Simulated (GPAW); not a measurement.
# Calculated records

**Quasiparticle gap of GaS (P6_3/mmc) in GPAW**

Symmetry: P6_3/mmc, No. 194, hexagonal system. The conventional cell has a = 3.585 Å, b = 3.585 Å, c = 15.500 Å, α = 90.00°, β = 90.00°, γ = 120.00°. Nearest to Ga lie 3 S at 2.34 Å and 1 Ga at 2.48 Å. S has 3 Ga at 2.34 Å nearest. Farther neighbours and most contacts between anions are not listed.

- method: DFT, LDA, plane waves, PAW (and 1 further level or step)
- program: GPAW 26.7.0
- settings of one run: cutoff 450 eV, GPAW PAW setups 1.2.1 data release, 6×6×2 k-mesh, nbands 401
- cost: 4 runs, 13 min in all on 8 MPI ranks of Arm Neoverse V1, shared host (the runs of this entry)
- notes: The cell and positions come from the Crystallography Open Database and are kept as given unless a step says otherwise. Limits: no spin-orbit coupling. Bands and cutoff are finite, so the gap is not at the basis limit. The miss can reach some tenths of an eV and take either sign; the mesh is an error of its own.
- LDA gap: 1.42 eV, indirect (only 6 meV under the direct gap)
- G0W0 gap on the mesh: 2.32 eV
- GW settings: 6×6×2 mesh, 391 bands, screening to 100 eV, Godby-Needs plasmon pole
- known limits: not at the basis limit; no spin-orbit coupling

G0W0 moves the gap on the mesh from 1.42 eV to 2.32 eV (+0.90 eV), with Z of 0.78 and 0.80 at the edges. Only 2 of the mesh's irreducible points were corrected, so a valley elsewhere could overtake.

[Runs of the session that timed out or met a known fault of the program may be left out.]

[Hosts, paths, dates, database ids (printed as entryN), source tags and the programs' standing remarks are cut or masked in the printed files.]
